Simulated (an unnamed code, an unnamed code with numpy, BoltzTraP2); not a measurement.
# Band extrema and thermoelectric coefficients of MgI2, part 2 of 2

Aim: where do the bands of MgI2 have their extrema, how heavy are electrons and holes, and what Seebeck coefficient follows?

unnamed code; DFT LDA, scalar-relativistic, plane waves, PAW.

So far. Step 4 (Bands over the whole zone): On this path the gap is indirect, 3.39 eV, with the valence top at Γ and the conduction bottom between L and M. The least direct gap is 3.51 eV. Step 7 (Curvature at the band edges): The refined gap is 3.374 eV, 27 meV under the value on the ground-state mesh, which misses an extremum. Spin–orbit coupling is left out, and with these heavy atoms it can move the edges and change the masses.

The database entry behind the starting cell has ideal inner coordinates that were not refined, so it need not match the best structure at ambient conditions.

## (8) Transport from the interpolated bands

The bands are interpolated by star functions and summed on a fine mesh. With rigid bands and one relaxation time τ, the Seebeck coefficient is free of τ and the conductivities scale with it.

This step: DFT LDA, scalar-relativistic, plane waves, PAW (unnamed code with numpy post-processing).

This step gave:

```
hole density-of-states mass at 300 K     : 2.06 m_e, all valleys
electron density-of-states mass at 300 K : 1.96 m_e, all valleys; rough where light
gap used                                 : 3.374 eV
```

Rigid bands, constant relaxation time; rows that the mesh does not resolve are left out; y agrees with x. Transport, by row, the first 40 of 48 rows:

| T (K) | doping (cm^-3, + holes) | mu - E_VBM (eV) | S x (uV/K) | S z (uV/K) | sigma/tau x (1/(Ω m s)) | sigma/tau z (1/(Ω m s)) | kappa_e/tau x (W/(m K s)) | kappa_e/tau z (W/(m K s)) | S² sigma/tau x (W/(m K² s)) | S² sigma/tau z (W/(m K² s)) | R_H, B along z (cm³/C) | Lorenz number (1e-8 V²/K²) | conductivity mass (m_e) | minority/majority carriers | mean S with tau ~ 1/DOS (uV/K) |
| --- | --- | --- | --- | --- | --- | --- | --- | --- | --- | --- | --- | --- | --- | --- | --- |
| 300 | -1.00e21 | 3.547 | -55.6 | -31.8 | 6.82e19 | 7.84e18 | 4.51e14 | 5.50e13 | 2.11e11 | 7.92e9 | -0.00516 | 2.21 | 0.586 | 1.90e-61 | -44.7 |
| 300 | -3.00e20 | 3.447 | -120.8 | -83.3 | 2.15e19 | 3.96e18 | 1.31e14 | 2.09e13 | 3.13e11 | 2.75e10 | -0.0168 | 2.01 | 0.541 | 3.10e-59 | -86.7 |
| 300 | -1.00e20 | 3.396 | -198.4 | -160.7 | 7.27e18 | 1.65e18 | 4.18e13 | 7.46e12 | 2.86e11 | 4.26e10 | -0.0503 | 1.88 | 0.522 | 6.60e-58 | -152.5 |
| 300 | -3.00e19 | 3.357 | -294.7 | -257.7 | 2.20e18 | 5.42e17 | 1.23e13 | 2.28e12 | 1.91e11 | 3.60e10 | -0.168 | 1.82 | 0.514 | 1.00e-56 | -242.5 |
| 300 | -1.00e19 | 3.326 | -387 | -350.3 | 7.33e17 | 1.86e17 | 4.08e12 | 7.62e11 | 1.10e11 | 2.28e10 | -0.503 | 1.8 | 0.512 | 1.00e-55 | -332.8 |
| 300 | -3.00e18 | 3.294 | -489.9 | -453.4 | 2.20e17 | 5.62e16 | 1.22e12 | 2.29e11 | 5.28e10 | 1.16e10 | -1.68 | 1.79 | 0.511 | 1.20e-54 | -435 |
| 300 | -1.00e18 | 3.265 | -584.3 | -547.8 | 7.34e16 | 1.88e16 | 4.06e11 | 7.64e10 | 2.50e10 | 5.64e9 | -5.03 | 1.79 | 0.511 | 1.00e-53 | -529.2 |
| 300 | -1.00e17 | 3.205 | -782.6 | -746.1 | 7.34e15 | 1.88e15 | 4.06e10 | 7.64e9 | 4.49e9 | 1.05e9 | -50.3 | 1.79 | 0.511 | 1.10e-51 | -727.4 |
| 300 | 1.00e17 | 0.1708 | 856.3 | 753.8 | 8.52e14 | 5.27e15 | 8.56e9 | 2.42e10 | 6.25e8 | 3.00e9 | 70.9 | 1.97 | 1.21 | 1.10e-51 | 702.5 |
| 300 | 1.00e18 | 0.1112 | 658.1 | 555.5 | 8.52e15 | 5.27e16 | 8.56e10 | 2.42e11 | 3.69e9 | 1.62e10 | 7.09 | 1.98 | 1.21 | 1.00e-53 | 504.2 |
| 300 | 3.00e18 | 0.0826 | 564 | 461.1 | 2.56e16 | 1.57e17 | 2.57e11 | 7.26e11 | 8.14e9 | 3.35e10 | 2.37 | 1.98 | 1.22 | 1.20e-54 | 409.7 |
| 300 | 1.00e19 | 0.0507 | 462 | 358.5 | 8.58e16 | 5.19e17 | 8.59e11 | 2.42e12 | 1.83e10 | 6.66e10 | 0.711 | 2 | 1.22 | 1.00e-55 | 306.7 |
| 300 | 3.00e19 | 0.0202 | 372.2 | 266.9 | 2.61e17 | 1.50e18 | 2.59e12 | 7.20e12 | 3.61e10 | 1.07e11 | 0.238 | 2.04 | 1.25 | 1.00e-56 | 214 |
| 300 | 1.00e20 | -0.0176 | 284.1 | 174.3 | 9.06e17 | 4.48e18 | 8.68e12 | 2.32e13 | 7.31e10 | 1.36e11 | 0.0725 | 2.15 | 1.34 | 7.20e-58 | 117.5 |
| 300 | 3.00e20 | -0.0601 | 218.8 | 108.8 | 3.00e18 | 1.03e19 | 2.50e13 | 6.14e13 | 1.44e11 | 1.21e11 | 0.0248 | 2.28 | 1.56 | 4.60e-59 | 46.8 |
| 300 | 1.00e21 | -0.1206 | 144.5 | 69.7 | 1.23e19 | 2.09e19 | 8.05e13 | 1.42e14 | 2.56e11 | 1.02e11 | 0.00737 | 2.23 | 1.86 | 1.30e-60 | 41.9 |
| 600 | -1.00e21 | 3.539 | -98.9 | -73.7 | 6.65e19 | 7.57e18 | 7.65e14 | 9.89e13 | 6.51e11 | 4.11e10 | -0.00524 | 1.93 | 0.601 | 5.80e-31 | -80.3 |
| 600 | -3.00e20 | 3.42 | -187.2 | -145.9 | 2.08e19 | 3.16e18 | 2.19e14 | 3.05e13 | 7.29e11 | 6.74e10 | -0.0171 | 1.75 | 0.567 | 1.90e-29 | -153.8 |
| 600 | -1.00e20 | 3.346 | -276.3 | -232.4 | 7.02e18 | 1.20e18 | 7.17e13 | 1.02e13 | 5.36e11 | 6.49e10 | -0.051 | 1.68 | 0.555 | 2.40e-28 | -235.9 |
| 600 | -3.00e19 | 3.278 | -377.9 | -333.4 | 2.12e18 | 3.79e17 | 2.14e13 | 3.06e12 | 3.02e11 | 4.22e10 | -0.17 | 1.66 | 0.55 | 3.00e-27 | -334.7 |
| 600 | -1.00e19 | 3.219 | -471.9 | -427.3 | 7.06e17 | 1.28e17 | 7.10e12 | 1.02e12 | 1.57e11 | 2.34e10 | -0.509 | 1.65 | 0.549 | 2.80e-26 | -427.8 |
| 600 | -3.00e18 | 3.156 | -575.4 | -530.7 | 2.12e17 | 3.87e16 | 2.13e12 | 3.07e11 | 7.02e10 | 1.09e10 | -1.7 | 1.65 | 0.548 | 3.10e-25 | -531 |
| 600 | -1.00e18 | 3.099 | -670 | -625.3 | 7.06e16 | 1.29e16 | 7.10e11 | 1.02e11 | 3.17e10 | 5.05e9 | -5.09 | 1.64 | 0.548 | 2.80e-24 | -625.6 |
| 600 | -1.00e17 | 2.98 | -868.4 | -823.7 | 7.06e15 | 1.29e15 | 7.10e10 | 1.02e10 | 5.33e9 | 8.77e8 | -50.9 | 1.64 | 0.548 | 2.80e-22 | -823.9 |
| 600 | 1.00e17 | 0.4152 | 993 | 877.6 | 1.18e15 | 2.79e15 | 1.54e10 | 2.80e10 | 1.16e9 | 2.15e9 | 68.6 | 1.9 | 1.64 | 2.80e-22 | 819.9 |
| 600 | 1.00e18 | 0.2961 | 794.6 | 679.2 | 1.18e16 | 2.79e16 | 1.54e11 | 2.79e11 | 7.43e9 | 1.29e10 | 6.86 | 1.9 | 1.64 | 2.80e-24 | 621.6 |
| 600 | 3.00e18 | 0.2392 | 700 | 584.7 | 3.53e16 | 8.36e16 | 4.62e11 | 8.38e11 | 1.73e10 | 2.86e10 | 2.29 | 1.9 | 1.64 | 3.20e-25 | 527 |
| 600 | 1.00e19 | 0.1767 | 596.4 | 481.4 | 1.18e17 | 2.77e17 | 1.54e12 | 2.79e12 | 4.19e10 | 6.43e10 | 0.686 | 1.91 | 1.65 | 2.80e-26 | 423.8 |
| 600 | 3.00e19 | 0.1191 | 502.1 | 388.1 | 3.55e17 | 8.21e17 | 4.62e12 | 8.31e12 | 8.96e10 | 1.24e11 | 0.228 | 1.91 | 1.66 | 3.10e-27 | 330.7 |
| 600 | 1.00e20 | 0.0542 | 399.7 | 289.1 | 1.20e18 | 2.62e18 | 1.53e13 | 2.71e13 | 1.92e11 | 2.19e11 | 0.0681 | 1.92 | 1.68 | 2.60e-28 | 232.3 |
| 600 | 3.00e20 | -0.0097 | 307.8 | 206.5 | 3.73e18 | 7.03e18 | 4.57e13 | 7.64e13 | 3.53e11 | 3.00e11 | 0.0224 | 1.93 | 1.75 | 2.60e-29 | 153.1 |
| 600 | 1.00e21 | -0.0927 | 208.8 | 133.5 | 1.35e19 | 1.82e19 | 1.56e14 | 2.16e14 | 5.87e11 | 3.24e11 | 0.00637 | 1.95 | 1.87 | 1.50e-30 | 99.1 |
| 900 | -1.00e21 | 3.522 | -130.5 | -118.6 | 6.41e19 | 7.32e18 | 9.93e14 | 1.55e14 | 1.09e12 | 1.03e11 | -0.00535 | 1.76 | 0.624 | 1.40e-20 | -106.6 |
| 900 | -3.00e20 | 3.378 | -226.5 | -196.2 | 2.00e19 | 2.70e18 | 2.88e14 | 4.47e13 | 1.03e12 | 1.04e11 | -0.0175 | 1.61 | 0.593 | 2.90e-19 | -195.2 |
| 900 | -1.00e20 | 3.279 | -318.6 | -284.2 | 6.75e18 | 9.76e17 | 9.47e13 | 1.47e13 | 6.85e11 | 7.88e10 | -0.0521 | 1.57 | 0.584 | 3.10e-18 | -283.7 |
| 900 | -3.00e19 | 3.18 | -421.5 | -385.6 | 2.03e18 | 3.02e17 | 2.83e13 | 4.39e12 | 3.61e11 | 4.49e10 | -0.173 | 1.55 | 0.581 | 3.70e-17 | -385.1 |
| 900 | -1.00e19 | 3.094 | -515.9 | -479.7 | 6.78e17 | 1.02e17 | 9.42e12 | 1.46e12 | 1.81e11 | 2.34e10 | -0.52 | 1.55 | 0.58 | 3.40e-16 | -479.1 |
| 900 | -3.00e18 | 3 | -619.5 | -583.2 | 2.04e17 | 3.06e16 | 2.82e12 | 4.38e11 | 7.82e10 | 1.04e10 | -1.73 | 1.54 | 0.579 | 3.80e-15 | -582.6 |
| 900 | -1.00e18 | 2.914 | -714.2 | -677.8 | 6.79e16 | 1.02e16 | 9.41e11 | 1.46e11 | 3.46e10 | 4.69e9 | -5.19 | 1.54 | 0.579 | 3.40e-14 | -677.2 |
| 900 | -1.00e17 | 2.736 | -912.6 | -876.2 | 6.79e15 | 1.02e15 | 9.41e10 | 1.46e10 | 5.65e9 | 7.83e8 | -51.9 | 1.54 | 0.579 | 3.40e-12 | -875.6 |

Mean of the diagonal. Seebeck coefficient against p-type doping:

| p-type doping (cm^-3) | 300 K (μV/K) | 600 K (μV/K) | 900 K (μV/K) |
| --- | --- | --- | --- |
| 1.0e17 | 822 | 954 | 1012 |
| 1.0e18 | 624 | 756 | 814 |
| 3.0e18 | 530 | 662 | 719 |
| 1.0e19 | 428 | 558 | 616 |
| 3.0e19 | 337 | 464 | 521 |
| 1.0e20 | 248 | 363 | 418 |
| 3.0e20 | 182 | 274 | 326 |
| 1.0e21 | 120 | 184 | 229 |

The density of states has structure finer than the step of the table below, so its rows give means over 0.25 eV, whole bins alone (the curve runs from -1.5 to 4.86 eV). Peaks (eV: height): -1.300: 4.12, -0.780: 6.22, -0.540: 8.37, 4.500: 2.27.

Table of density of states by energy, zero at the valence-band maximum; means over each step:

energy (eV), density of states (states/eV/cell) and a bar:
```
    -1.25       3.74 ##################
    -1.00       3.68 ##################
    -0.75       5.77 ###########################
    -0.50       6.31 ##############################
    -0.25       2.84 #############
     0.00       0.39 ##
     0.25       0.00 
     0.50       0.00 
     0.75       0.00 
     1.00       0.00 
     1.25       0.00 
     1.50       0.00 
     1.75       0.00 
     2.00       0.00 
     2.25       0.00 
     2.50       0.00 
     2.75       0.00 
     3.00       0.00 
     3.25       0.01 
     3.50       0.67 ###
     3.75       1.05 #####
     4.00       1.71 ########
     4.25       1.73 ########
     4.50       2.00 ##########
```

Settings: bands on 18×18×8 points, 1503 star functions (5 a point), sums on 90×90×48; no shift of the gap.

The thermal density-of-states mass of electrons, 2.0 mₑ, agrees with 1.8 mₑ from the curvature and the valley count.

## (9) The same bands in BoltzTraP2

A public code on the same bands checks the own sums.

This step: DFT LDA, scalar-relativistic, plane waves, PAW; rigid bands, constant relaxation time (BoltzTraP2 26.3.1).

The run is started by

```
> btp2 -vv -n 2 interpolate -m 8 -e -0.13 -E 0.13 boltztrap.boltztrap
> btp2 -vv -n 2 integrate interpolation.bt2 250:800:250
```

It took 3.5 s on 2 threads of AMD EPYC 9R45, shared host; peak memory 0.65 GiB; 3.8 s of CPU time.

Resolved: 1.6 or more steps of the interpolation mesh to the thermal or Fermi wavevector, and some 400 points in the thermal shell; interpolated between the rows of .condtens and .halltens to the stated doping; y agrees with x. Transport, by row:

| T (K) | doping (cm^-3, + holes) | mu - E_VBM (eV) | S x (uV/K) | S z (uV/K) | sigma/tau x (1/(Ω m s)) | sigma/tau z (1/(Ω m s)) | kappa_e/tau x (W/(m K s)) | kappa_e/tau z (W/(m K s)) | R_H xyz, B along z (cm³/C) | resolved by the mesh |
| --- | --- | --- | --- | --- | --- | --- | --- | --- | --- | --- |
| 250 | -1.00e21 | 3.547 | -44.1 | -24 | 6.80e19 | 7.86e18 | 3.87e14 | 4.68e13 | -0.00518 | no |
| 250 | -3.00e20 | 3.45 | -104.7 | -72.6 | 2.17e19 | 4.13e18 | 1.13e14 | 1.90e13 | -0.0167 | no |
| 250 | -1.00e20 | 3.402 | -180.2 | -143.2 | 7.21e18 | 1.74e18 | 3.60e13 | 7.14e12 | -0.0511 | no |
| 250 | -3.00e19 | 3.366 | -271.4 | -236.6 | 2.18e18 | 5.82e17 | 1.08e13 | 2.19e12 | -0.17 | no |
| 250 | -1.00e19 | 3.34 | -362.3 | -328.2 | 7.27e17 | 2.01e17 | 3.54e12 | 7.31e11 | -0.51 | no |
| 250 | -1.00e18 | 3.289 | -559.3 | -525.3 | 7.28e16 | 2.04e16 | 3.50e11 | 7.30e10 | -5.1 | no |
| 250 | 1.00e18 | 0.0853 | 611 | 531.2 | 7.88e15 | 5.93e16 | 6.48e10 | 2.14e11 | 6.84 | yes |
| 250 | 1.00e19 | 0.0344 | 415.7 | 333.2 | 7.94e16 | 5.88e17 | 6.58e11 | 2.17e12 | 0.685 | yes |
| 250 | 3.00e19 | 0.008 | 327.8 | 240.6 | 2.42e17 | 1.71e18 | 2.02e12 | 6.65e12 | 0.229 | yes |
| 250 | 1.00e20 | -0.0261 | 245.6 | 149.1 | 8.47e17 | 5.00e18 | 7.01e12 | 2.19e13 | 0.0698 | no |
| 250 | 3.00e20 | -0.0662 | 192.6 | 88.8 | 2.84e18 | 1.10e19 | 2.08e13 | 5.67e13 | 0.0243 | yes |
| 250 | 1.00e21 | -0.1237 | 128.4 | 57.8 | 1.20e19 | 2.12e19 | 6.72e13 | 1.23e14 | 0.00731 | yes |
| 500 | -1.00e21 | 3.542 | -85.8 | -58.7 | 6.70e19 | 7.68e18 | 6.73e14 | 8.41e13 | -0.00523 | yes |
| 500 | -3.00e20 | 3.43 | -169.5 | -127.5 | 2.10e19 | 3.40e18 | 1.91e14 | 2.70e13 | -0.017 | no |
| 500 | -1.00e20 | 3.365 | -256.7 | -212.4 | 7.09e18 | 1.32e18 | 6.23e13 | 9.24e12 | -0.0509 | yes |
| 500 | -3.00e19 | 3.307 | -357.4 | -312.5 | 2.13e18 | 4.21e17 | 1.86e13 | 2.80e12 | -0.17 | yes |
| 500 | -1.00e19 | 3.257 | -451.1 | -406.2 | 7.12e17 | 1.43e17 | 6.17e12 | 9.34e11 | -0.509 | yes |
| 500 | -1.00e18 | 3.157 | -649.1 | -604.1 | 7.12e16 | 1.44e16 | 6.15e11 | 9.32e10 | -5.09 | yes |
| 500 | 1.00e18 | 0.2302 | 768.3 | 645 | 1.09e16 | 3.32e16 | 1.32e11 | 2.69e11 | 7.18 | yes |
| 500 | 1.00e19 | 0.1305 | 570.5 | 447.4 | 1.09e17 | 3.30e17 | 1.33e12 | 2.69e12 | 0.717 | yes |
| 500 | 3.00e19 | 0.0821 | 476.8 | 354.5 | 3.29e17 | 9.70e17 | 3.97e12 | 8.02e12 | 0.239 | yes |
| 500 | 1.00e20 | 0.0269 | 375.8 | 256.9 | 1.12e18 | 3.04e18 | 1.31e13 | 2.60e13 | 0.0713 | yes |
| 500 | 3.00e20 | -0.0288 | 286.8 | 178.2 | 3.53e18 | 7.86e18 | 3.86e13 | 7.23e13 | 0.0235 | yes |
| 500 | 1.00e21 | -0.1037 | 191.1 | 113.3 | 1.31e19 | 1.91e19 | 1.30e14 | 1.95e14 | 0.00673 | yes |
| 750 | -1.00e21 | 3.531 | -115.8 | -95.7 | 6.53e19 | 7.43e18 | 8.89e14 | 1.25e14 | -0.0053 | yes |
| 750 | -3.00e20 | 3.4 | -209 | -171.8 | 2.04e19 | 2.90e18 | 2.55e14 | 3.67e13 | -0.0173 | yes |
| 750 | -1.00e20 | 3.314 | -300.1 | -259.3 | 6.88e18 | 1.07e18 | 8.37e13 | 1.22e13 | -0.0516 | yes |
| 750 | -3.00e19 | 3.231 | -402.5 | -360.6 | 2.07e18 | 3.34e17 | 2.50e13 | 3.64e12 | -0.172 | yes |
| 750 | -1.00e19 | 3.158 | -496.8 | -454.6 | 6.91e17 | 1.13e17 | 8.30e12 | 1.21e12 | -0.516 | yes |
| 750 | -1.00e18 | 3.009 | -695 | -652.6 | 6.91e16 | 1.13e16 | 8.28e11 | 1.20e11 | -5.15 | yes |
| 750 | 1.00e18 | 0.4002 | 822.2 | 721.1 | 1.27e16 | 2.27e16 | 1.85e11 | 2.88e11 | 6.21 | yes |
| 750 | 1.00e19 | 0.2511 | 624 | 523.2 | 1.27e17 | 2.26e17 | 1.87e12 | 2.89e12 | 0.621 | yes |
| 750 | 3.00e19 | 0.1795 | 529.5 | 429.5 | 3.82e17 | 6.73e17 | 5.61e12 | 8.64e12 | 0.207 | yes |
| 750 | 1.00e20 | 0.0996 | 426.2 | 328.9 | 1.28e18 | 2.18e18 | 1.87e13 | 2.84e13 | 0.0616 | yes |
| 750 | 3.00e20 | 0.0228 | 332.6 | 242.4 | 3.93e18 | 6.07e18 | 5.65e13 | 8.17e13 | 0.0202 | yes |
| 750 | 1.00e21 | -0.0732 | 231.2 | 161 | 1.38e19 | 1.68e19 | 1.94e14 | 2.43e14 | 0.00575 | yes |

## (10) Transport again, with the gap or the interpolation changed

Another number of star functions tests whether the interpolation has settled.

This step: DFT LDA, scalar-relativistic, plane waves, PAW (unnamed code with numpy post-processing).

Mean of the diagonal. The Seebeck coefficient by n-type doping:

| n-type doping (cm^-3) | 300 K (μV/K) | 600 K (μV/K) | 900 K (μV/K) |
| --- | --- | --- | --- |
| 1.0e17 | -770 | -853 | -900 |
| 1.0e18 | -572 | -655 | -702 |
| 3.0e18 | -477 | -560 | -607 |
| 1.0e19 | -374 | -457 | -504 |
| 3.0e19 | -282 | -363 | -410 |
| 1.0e20 | -186 | -262 | -307 |
| 3.0e20 | -108 | -174 | -216 |
| 1.0e21 | -47.6 | -90.5 | -126 |

Mean of the diagonal. Seebeck coefficient against p-type doping:

| p-type doping (cm^-3) | 300 K (μV/K) | 600 K (μV/K) | 900 K (μV/K) |
| --- | --- | --- | --- |
| 1.0e17 | 823 | 954 | 1012 |
| 1.0e18 | 624 | 756 | 814 |
| 3.0e18 | 530 | 662 | 719 |
| 1.0e19 | 428 | 558 | 616 |
| 3.0e19 | 338 | 464 | 521 |
| 1.0e20 | 248 | 363 | 418 |
| 3.0e20 | 182 | 274 | 326 |
| 1.0e21 | 119 | 184 | 229 |

Settings: bands on 18×18×8 points, 622 star functions (2 a point), sums on 70×70×33; no shift of the gap.

For p-type 1e18 cm⁻³ at 900 K the Seebeck coefficient goes from 814 to 814 µV/K.

## (11) Outcome

```
gap                                                      : 3.374 eV, indirect
valence-band maximum                                     : Γ
conduction-band minimum                                  : k = (0, 0.47, 0.32)
electron masses (mₑ)                                     : 0.256, 0.665, 0.958
electron valleys                                         : 6
hole masses (mₑ)                                         : 0.23, 6.65, 6.69
Seebeck coefficient at 300 K, n-type 1e19 cm⁻³ (x, y, z) : -387, -387, -350 µV/K
Seebeck coefficient at 300 K, p-type 1e19 cm⁻³ (x, y, z) : 462, 462, 358 µV/K
```

MgI2 has an indirect gap of 3.37 eV at this level, from Γ to k = (0, 0.47, 0.32), with conductivity masses of 0.47 mₑ (from the curvature) for electrons and 0.65 mₑ for holes. The conduction valley is strongly anisotropic: its heaviest mass is 3.7 times its lightest. A second conduction valley lies only 0.134 eV higher and fills at high doping or temperature. At 1e20 cm⁻³ and 300 K the power factor over τ is larger for electrons, by a factor of 2.2; equal relaxation times are assumed, which favours heavy bands. Between 1e17 and 1e18 cm⁻³ the Seebeck coefficient of holes falls by 198 µV/K, the (k/e) ln 10 = 198 µV/K a decade of a non-degenerate gas. Holes in wide-gap halides tend to trap themselves and hop, and such crystals are hard to dope, so the p-type rows are formal. The order of the valleys is fragile: by their volume potentials in LDA the Γ valley drops below the k = (0, 0.47, 0.32) valley at a volume change of about +4.9 %. Semilocal functionals usually give gaps that are too small, and light masses that are too light along with them. Spin–orbit coupling is left out, which can shift and split bands of the heavier elements. If the crystal is layered, the relaxed spacing and all that follows from it lack the dispersion forces that bind the layers.

[Launcher and loader lines and one remark on files are left out of these logs.]

[Logs are printed without paths, hosts, clocks, repeated set-up lines and the standing remarks that a program may print on its own settings, such as how far it seeks lower states.]

[Hosts, paths, dates, database ids (printed as entryN), source tags and the programs' standing remarks are cut or masked in the printed files.]
